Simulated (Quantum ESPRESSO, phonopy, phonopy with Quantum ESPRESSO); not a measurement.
# Calculated records

```cif
data_bas
_symmetry_space_group_name_H-M 'F-43m'
_symmetry_Int_Tables_number 216
_cell_length_a 4.7486
_cell_length_b 4.7486
_cell_length_c 4.7486
_cell_angle_alpha 90.000
_cell_angle_beta 90.000
_cell_angle_gamma 90.000
_cell_volume 107.07
loop_
_atom_site_label
_atom_site_type_symbol
_atom_site_symmetry_multiplicity
_atom_site_Wyckoff_symbol
_atom_site_fract_x
_atom_site_fract_y
_atom_site_fract_z
_atom_site_occupancy
B1 B 4 a 0.00000 0.00000 0.00000 1
As1 As 4 d 0.25000 0.25000 0.75000 1
_calc_subject 'BAs (F-43m): phonons against volume'
_calc_method 'DFT LDA, scalar-relativistic, plane waves, GBRV ultrasoft pseudopotentials'
_calc_program 'Quantum ESPRESSO 7.5, phonopy with Quantum ESPRESSO 4.10.0 / 7.5 and phonopy 4.10.0'
_calc_settings_of_one_run 'cutoff 40 Ry, 9×9×9 k-mesh, fixed occupations, 3×3×3 supercell, supercell k mesh 3×3×3, displacement 0.02 Å'
_calc_notes 'The supercell is 8.4 Å across at its narrowest and was not tested against a larger one: only its own wavevectors are exact, and acoustic branches between them, with the entropy at low temperature, can be off.'
_calc_volume_expansion_coefficient_at_300_k '11.53 1e-6/K'
_calc_isothermal_bulk_modulus_at_300_k '143.2 GPa'
_calc_c_p_at_300_k '17.11 J/mol-atom/K'
_calc_grueneisen_parameter_at_300_k '0.787'
_calc_mean_mode_grueneisen_parameter_at_300_k '0.773'
```

Measured cost of this study's runs, whether or not they are used above (LDA, BAs, cutoff 40 Ry), on shared hosts:

| program | run | atoms | k-mesh | supercell | hardware | runs | wall time |
| --- | --- | --- | --- | --- | --- | --- | --- |
| Quantum ESPRESSO's pw.x | SCF | 2 | 6×6×6 | – | 8 MPI ranks of Arm Neoverse V1 | 1 | 1.2 s |
| Quantum ESPRESSO's pw.x | cell relaxation | 2 | 6×6×6 | – | 8 MPI ranks of Arm Neoverse V1 | 1 | 3 s |
| Quantum ESPRESSO's pw.x | SCF | 2 | 8×8×8 | – | 8 MPI ranks of Arm Neoverse V1 | 6 | 1.5 to 1.8 s each |
| Quantum ESPRESSO's ph.x | phonons by linear response | 2 | 8×8×8 | – | 8 MPI ranks of Arm Neoverse V1 | 6 | 10 to 11 s each |
| Quantum ESPRESSO's pw.x | SCF | 54 in the unit cell | 3×3×3 | 3×3×3 | 4 MPI ranks of Arm Neoverse V1 | 7 | 13 to 16 min each |

Each time is that of one step. Some steps read the files of earlier runs, which need not all be listed here.

[Logs are printed without paths, hosts, clocks, repeated set-up lines and the standing remarks that a program may print on its own settings, such as how far it seeks lower states.]

[Hosts, paths, dates, database ids (printed as entryN), source tags and the programs' standing remarks are cut or masked in the printed files.]

[A step with changed settings may run another functional than the one named; its input shows which.]
